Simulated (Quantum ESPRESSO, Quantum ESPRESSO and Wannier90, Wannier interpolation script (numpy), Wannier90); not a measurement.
**Si2Ni: Hall response under strain**

Aim: follow the Hall conductivities of Si2Ni as the cell is strained.

Method: PBE, plane waves, spinors with spin–orbit coupling; Wannier interpolation, in Quantum ESPRESSO and Wannier90.

## 1. Set-up

It takes space group Fm-3m (No. 225, cubic). The conventional cell has a = 5.406 Å, b = 5.406 Å, c = 5.406 Å, α = 90.00°, β = 90.00°, γ = 90.00°. Nearest to Si lie 4 Ni at 2.34 Å. Nearest to Ni lie 8 Si at 2.34 Å. Farther neighbours are not listed.

The cell is taken from the Crystallography Open Database. 

## 2. The state with spin–orbit coupling, Quantum ESPRESSO

A spin Hall current needs spin–orbit coupling here, so the states are spinors from the start. The run fixes the density and the energy scale for the windows of the Wannier step.

Input file scf.in:

```
&control
  calculation = 'scf', prefix = 'w', outdir = './tmp', pseudo_dir = './pseudo'
/
&system
  ibrav = 0, nat = 3, ntyp = 2
  ecutwfc = 83
  occupations = 'smearing', smearing = 'fd', degauss = 0.003675
  nbnd = 45
  noncolin = .true., lspinorb = .true.
/
&electrons
  conv_thr = 1e-09, mixing_beta = 0.4, mixing_mode = 'plain', electron_maxstep = 100
/
CELL_PARAMETERS angstrom
 0.00000000 2.70300000 2.70300000
 2.70300000 0.00000000 2.70300000
 2.70300000 2.70300000 0.00000000
ATOMIC_SPECIES
 Si 1.0 Si.upf
 Ni 1.0 Ni.upf
ATOMIC_POSITIONS crystal
 Si 0.25000000 0.25000000 0.25000000
 Si 0.75000000 0.75000000 0.75000000
 Ni 0.00000000 0.00000000 0.00000000
K_POINTS automatic
 7 7 7 0 0 0
```

The run is started by

```bash
$ OMP_NUM_THREADS=1 mpirun -n 8 pw.x -nk 8 -in scf.in > scf.out
```

The program printed:

```text
[excerpt: banner, timings and solver notes left out]
Program PWSCF v.7.5 starts
     bravais-lattice index     =            0
     lattice parameter (alat)  =       7.2237  a.u.
     unit-cell volume          =     266.5414 (a.u.)^3
     number of atoms/cell      =            3
     number of atomic types    =            2
     number of electrons       =        26.00
     number of Kohn-Sham states=           45
[...]
Called by electrons:
     Called by c_bands:
     Called by *egterg:
     Called by h_psi:
                                        0.00s GPU  (     114 calls)
     General routines
     Parallel routines
=------------------------------------------------------------------------------=
   JOB DONE.
=------------------------------------------------------------------------------=
=------------------------------------------------------------------------------=
   JOB DONE.
=------------------------------------------------------------------------------=
[key lines of the parts left out:]
!    total energy              =    -352.53577691 Ry
the Fermi energy is    13.3546 ev
convergence has been achieved in  11 iterations
```

Run time: 20 s. Hardware: 8 MPI ranks of Arm Neoverse V2, shared host.

This step gave:

```yaml
fermi_energy: 13.35 eV
```

The run, held to time reversal, converged; its Fermi energy lies at 13.35 eV on this program's zero.

## 3. Non-self-consistent run

This interface needs every point of a uniform mesh, without symmetry, and many empty states for the outer window.

Input file nscf.in:

```
&control
  calculation = 'nscf', prefix = 'w', outdir = './tmp', pseudo_dir = './pseudo', verbosity = 'low'
/
&system
  ibrav = 0, nat = 3, ntyp = 2
  ecutwfc = 83
  occupations = 'smearing', smearing = 'fd', degauss = 0.003675
  nbnd = 78
  noncolin = .true., lspinorb = .true.
  nosym = .true., noinv = .true.
/
&electrons
  conv_thr = 1e-09, mixing_beta = 0.4, mixing_mode = 'plain', electron_maxstep = 100, diago_full_acc = .true.
/
CELL_PARAMETERS angstrom
 0.00000000 2.70300000 2.70300000
 2.70300000 0.00000000 2.70300000
 2.70300000 2.70300000 0.00000000
ATOMIC_SPECIES
 Si 1.0 Si.upf
 Ni 1.0 Ni.upf
ATOMIC_POSITIONS crystal
 Si 0.25000000 0.25000000 0.25000000
 Si 0.75000000 0.75000000 0.75000000
 Ni 0.00000000 0.00000000 0.00000000
K_POINTS crystal
125
 0.0000000000 0.0000000000 0.0000000000 0.00800000
 0.0000000000 0.0000000000 0.2000000000 0.00800000
 0.0000000000 0.0000000000 0.4000000000 0.00800000
 ... (the rest of the uniform mesh)
```

The run is started by

```bash
$ OMP_NUM_THREADS=1 mpirun -n 8 pw.x -nk 8 -in nscf.in > nscf.out
```

The program printed:

```text
[excerpt: banner, timings and solver notes left out]
[banner, memory and clock lines left out]
     bravais-lattice index     =            0
     lattice parameter (alat)  =       7.2237  a.u.
     unit-cell volume          =     266.5414 (a.u.)^3
     number of atoms/cell      =            3
     number of atomic types    =            2
     number of electrons       =        26.00
     number of Kohn-Sham states=           78
     kinetic-energy cutoff     =      83.0000  Ry
     charge density cutoff     =     332.0000  Ry
[...]
Dense  grid:    27317 G-vectors     FFT dimensions: (  45,  45,  45)
     The potential is recalculated from file :
     ./tmp/w.save/charge-density
     Starting wfcs are   36 randomized atomic wfcs +   42 random wfcs
     Band Structure Calculation
     End of band structure calculation
     Number of k-points >= 100: set verbosity='high' to print the bands.
     the Fermi energy is    13.4685 ev
     (compare with:    13.3546 eV, computed in scf)
     XML data file, pseudopotentials, collected wavefunctions
                                        0.00s GPU  (     646 calls)
                                        0.00s GPU  (     646 calls)
```

Run time: 2.3 min. Hardware: 8 MPI ranks.

## 4. The interface to Wannier90

Overlaps between neighbouring points give spreads and the position operator; the spin matrices serve the spin current.

Input file pw2wan.in:

```
&inputpp
  outdir = './tmp', prefix = 'w', seedname = 'w'
  write_mmn = .true., write_amn = .true., write_spn = .true., spn_formatted = .true.
/
```

The run is started by

```bash
$ OMP_NUM_THREADS=1 mpirun -n 8 pw2wannier90.x -in pw2wan.in > pw2wannier90.out
```

The program printed:

```text
[excerpt: banner, timings and solver notes left out]
[banner, memory and clock lines left out]
     Reading nscf_save data
     ./tmp/w.save/
     IMPORTANT: XC functional enforced from input :
     Exchange-correlation= PBE
                           (   1   4   3   4   0   0   0)
     Any further DFT definition will be discarded
     Please, verify this is what you really want
     Reading collected, re-writing distributed wavefunctions
      Spin CASE ( non-collinear )
  Wannier mode is: standalone
  -----------------
  *** Reading nnkp
  -----------------
[...]
0.353553    0.353553    0.353553  1  1  1    1.000000
[... cut ...]
  *** Compute  A projections
  Number of local k points =      125
  AMN calculated
  ---------------
  *** Compute  M
  ---------------
  Number of local k points =      125
  MMN calculated
  ------------------
  *** Compute  Spin
  ------------------
  Number of local k points =      125
  SPIN calculated
  *** Orbital terms are not computed
  *** SHC terms are not computed
  ----------------
  *** Write bands
  ----------------
  *** Plot info is not printed
  *** Parity info is not printed
  ------------
  *** Stop pp
  ------------
     Internal routines:
     Internal routines:
```

The job ended after 33 s (8 MPI ranks).

## 5. Wannier90

The subspace is chosen for smoothness across the zone with the frozen states kept; with no localisation steps the functions are the projections of the trial orbitals on that subspace.

Input file w.win:

```
num_wann = 34
num_bands = 70
exclude_bands = 1-8
dis_win_max = 44.77
dis_froz_max = 16.35
dis_num_iter = 100
dis_conv_tol = 1e-7
dis_mix_ratio = 0.8
num_iter = 0
conv_tol = 1e-6
conv_window = 4
num_print_cycles = 50
guiding_centres = true
spinors = true
spn_formatted = true
write_u_matrices = true
begin projections
f=0.250000,0.250000,0.250000:s;p
f=0.750000,0.750000,0.750000:s;p
f=0.000000,0.000000,0.000000:s;p;d
end projections
begin unit_cell_cart
ang
 0.00000000 2.70300000 2.70300000
 2.70300000 0.00000000 2.70300000
 2.70300000 2.70300000 0.00000000
end unit_cell_cart
begin atoms_frac
Si 0.25000000 0.25000000 0.25000000
Si 0.75000000 0.75000000 0.75000000
Ni 0.00000000 0.00000000 0.00000000
end atoms_frac
mp_grid = 5 5 5
begin kpoints
 0.0000000000 0.0000000000 0.0000000000
 0.0000000000 0.0000000000 0.2000000000
 0.0000000000 0.0000000000 0.4000000000
 ... (the rest of the uniform mesh)
end kpoints
```

The run is started by

```bash
$ OMP_NUM_THREADS=1 mpirun -n 8 wannier90.x w > wannier90.out
```

The program printed:

```text
[excerpt: banners, tables of k-points and intermediate centres left out]
                                    SYSTEM
                                    ------
                              Lattice Vectors (Ang)
                    a_1     0.000000   2.703000   2.703000
                    a_2     2.703000   0.000000   2.703000
                    a_3     2.703000   2.703000   0.000000
                   Unit Cell Volume:      39.49737  (Ang^3)
                        Reciprocal-Space Vectors (Ang^-1)
                    b_1    -1.162261   1.162261   1.162261
[...]
 All done: wannier90 exiting
```

Wannier90's subspace iteration was stopped at its cap, which is common practice; the check of the interpolation is the first test of the model.

Read from the output:

| Quantity | Value |
| --- | --- |
| gauge-invariant spread | 30.16 Å² |
| diagonal spread | 0.03533 Å² |
| off-diagonal spread | 25.57 Å² |
| total spread | 55.76 Å² |

Interpolated by postw90 (geninterp) along a path through the zone, the model misses the run's bands near the Fermi energy by 60 meV r.m.s. (175 meV at most).

## 6. Berry-phase sums

The spin Berry curvature peaks sharply where spin–orbit coupling splits states near the Fermi energy, so the sum is repeated on finer meshes, and a temperature smooths the occupation step.

A script takes Wannier90's subspace and gauge as they are, with no iterations of its own, and reads the exact spin matrices. Pairs of states closer than 0.02 eV are damped in the spin and orbital sums (the key broadening serves the optics alone). Meshes are rounded to multiples of the Wannier mesh, and the results are averaged over the point group, which imposes its zeros and equalities. The key l_leaves_out drops the listed p shells from the orbital operator. 

Input file berry.in:

```
seed = w
model = wannier90
reduce_mesh = true
fermi_energy = 13.35458
temperature = 300
threads = 8
electrons = 18
meshes = 30 30 30  65 65 65  100 100 100
outer_window = -0.67 44.77
frozen_window = -0.67 16.35
l_leaves_out = 6  # p shells of the metals
broadening = 0.05
```

The run is started by

```bash
$ python berry.py berry.in
```

The program printed:

```text
Wannier interpolation of Berry-phase quantities

 bands 70, functions 34, k-points 125 (5 5 5), neighbours 8
 states in the outer window: 64 to 68; frozen: 20 to 26
 subspace: Omega_I = 30.1614 A^2 [...]; least singular value of the projections 2.56e-01; [...]; share on the trial orbitals 0.8944
 total spread 55.7627 A^2
   n      centre (A)                     spread (A^2)
   1    1.3515    1.3515    1.3515     1.6172
   2    1.3515    1.3515    1.3515     1.6172
   3    1.3515    1.3515    1.3515     1.9114
   4    1.3515    1.3515    1.3515     1.9114
   5    1.3515    1.3515    1.3515     1.9114
   6    1.3515    1.3515    1.3515     1.9114
[...]
sums are averaged over 96 operations of the point group (48 with time reversal)
 Fermi level of the model for 18 electrons at 300 K: 13.3758 eV (+21 meV from the typed one)
 model ready after 5 s

 anomalous Hall conductivity at the Fermi level (S/cm)
   mesh            T = 0: yz          zx          xy    |  T: yz          zx          xy       seconds   points summed
   30   30   30          0.0         0.0         0.0  |         0.0         0.0         0.0       8.0     27000
   65   65   65          0.0         0.0         0.0  |         0.0         0.0         0.0       3.5     10500
  100  100  100          0.0         0.0         0.0  |         0.0         0.0         0.0       9.7     32000
 mesh 30 30 30: spin Hall z:xy x:yz y:zx      43.0      43.0      43.0; orbital     -49.1     -49.1     -49.1; Nernst   0.000   0.000   0.000
 mesh 65 65 65: spin Hall z:xy x:yz y:zx       5.5       5.5       5.5; orbital     -96.9     -96.9     -96.9; Nernst   0.000   0.000   0.000
 mesh 100 100 100: spin Hall z:xy x:yz y:zx      21.5      21.5      21.5; orbital     -81.9     -81.9     -81.9; Nernst   0.000   0.000   0.000
 largest part removed by the averaging on the shifted mesh 30 30 30 (noise of model and mesh): ahc 0, shc 11, ohc 84

 at the Fermi level, T = 300 K: states below 18.000, density of states 0.857 /eV a cell
[...]
plasma energies xx yy zz (eV):    5.405    5.405    5.405
[...]
spin Hall conductivity ((hbar/e) S/cm); rows current, columns field
   x         0.0        0.0        0.0
             0.0        0.0       21.5
             0.0      -21.5        0.0
   y         0.0        0.0      -21.5
             0.0        0.0        0.0
            21.5        0.0        0.0
   z         0.0       21.5        0.0
           -21.5        0.0        0.0
             0.0        0.0        0.0
 orbital (atom-centred) Hall conductivity ((hbar/e) S/cm); rows current, columns field
   x         0.0        0.0        0.0
             0.0        0.0      -81.9
             0.0       81.9        0.0
   y         0.0        0.0       81.9
             0.0        0.0        0.0
           -81.9        0.0        0.0
   z         0.0      -81.9        0.0
            81.9        0.0        0.0
             0.0        0.0        0.0
[...]
done after 26 s
```

It took 26 s on 8 threads; peak memory 0.55 GiB; 3 min of CPU time.

The model misses the run's bands near the Fermi energy by more than 50 meV r.m.s. or 400 meV, so its sums are not taken as properties.

Numbers from this step:

```
least singular value of the projections            : 0.2558
miss along the path near the Fermi energy, r.m.s.  : 0.0599 eV
miss along the path near the Fermi energy, largest : 0.1751 eV
```

## 7. Self-consistent run, Quantum ESPRESSO

The cell is changed (axial strain -0.030, counted from the unstrained cell), and the chain is run anew.

The cell differs from the one that the last finished run ended in (a 3.823 → 3.796 Å, b 3.823 → 3.796 Å, c 3.823 → 3.881 Å, α 60.0 → 59.3°, β 60.0 → 59.3°, γ 60.0 → 61.5°).

Changes to scf.in since step 2:

```diff
@@ -14,5 +14,5 @@
 CELL_PARAMETERS angstrom
- 0.00000000 2.70300000 2.70300000
- 2.70300000 0.00000000 2.70300000
- 2.70300000 2.70300000 0.00000000
+ 0.00000000 2.74448068 2.62191000
+ 2.74448068 0.00000000 2.62191000
+ 2.74448068 2.74448068 0.00000000
 ATOMIC_SPECIES
```

The run is started by

```bash
$ OMP_NUM_THREADS=1 mpirun -n 8 pw.x -nk 8 -in scf.in > scf.out
```

The program printed:

```text
[excerpt: banner, timings and solver notes left out]
[banner, memory and clock lines left out]
     bravais-lattice index     =            0
     lattice parameter (alat)  =       7.1726  a.u.
     unit-cell volume          =     266.5414 (a.u.)^3
     number of atoms/cell      =            3
     number of atomic types    =            2
     number of electrons       =        26.00
     number of Kohn-Sham states=           45
[...]
The total energy is F=E-TS. E is the sum of the following terms:
     one-electron contribution =    -260.98708580 Ry
     hartree contribution      =     143.53015715 Ry
     xc contribution           =     -49.24881823 Ry
     ewald contribution        =    -185.82896011 Ry
     convergence has been achieved in  12 iterations
     XML data file, charge density, pseudopotentials, collected wavefunctions
                                        0.00s GPU  (     215 calls)
                                        0.00s GPU  (     215 calls)
[key lines of the parts left out:]
!    total energy              =    -352.53507419 Ry
the Fermi energy is    13.3974 ev
```

Run time: 35 s. Hardware: 8 MPI ranks.

Read from the output:

| Property | Result |
| --- | --- |
| Fermi energy | 13.40 eV |

The run, held to time reversal, converged; its Fermi energy lies at 13.40 eV on this program's zero.

(Part 1 of 2 ends here.)

[Logs and program files are shortened in this print: banners, set-up blocks, solver, clock and traceback lines can be left out without a mark of their own.]

[Logs are printed without paths, hosts, clocks, repeated set-up lines and the standing remarks that a program may print on its own settings, such as how far it seeks lower states.]

[Hosts, paths, dates, database ids (printed as entryN), source tags and the programs' standing remarks are cut or masked in the printed files.]

[Where a cell is said to come from a database of computed structures, the database is the Materials Project.]

[Lattice constants of own cells that a recipe calls measured were typed without a cited source.]
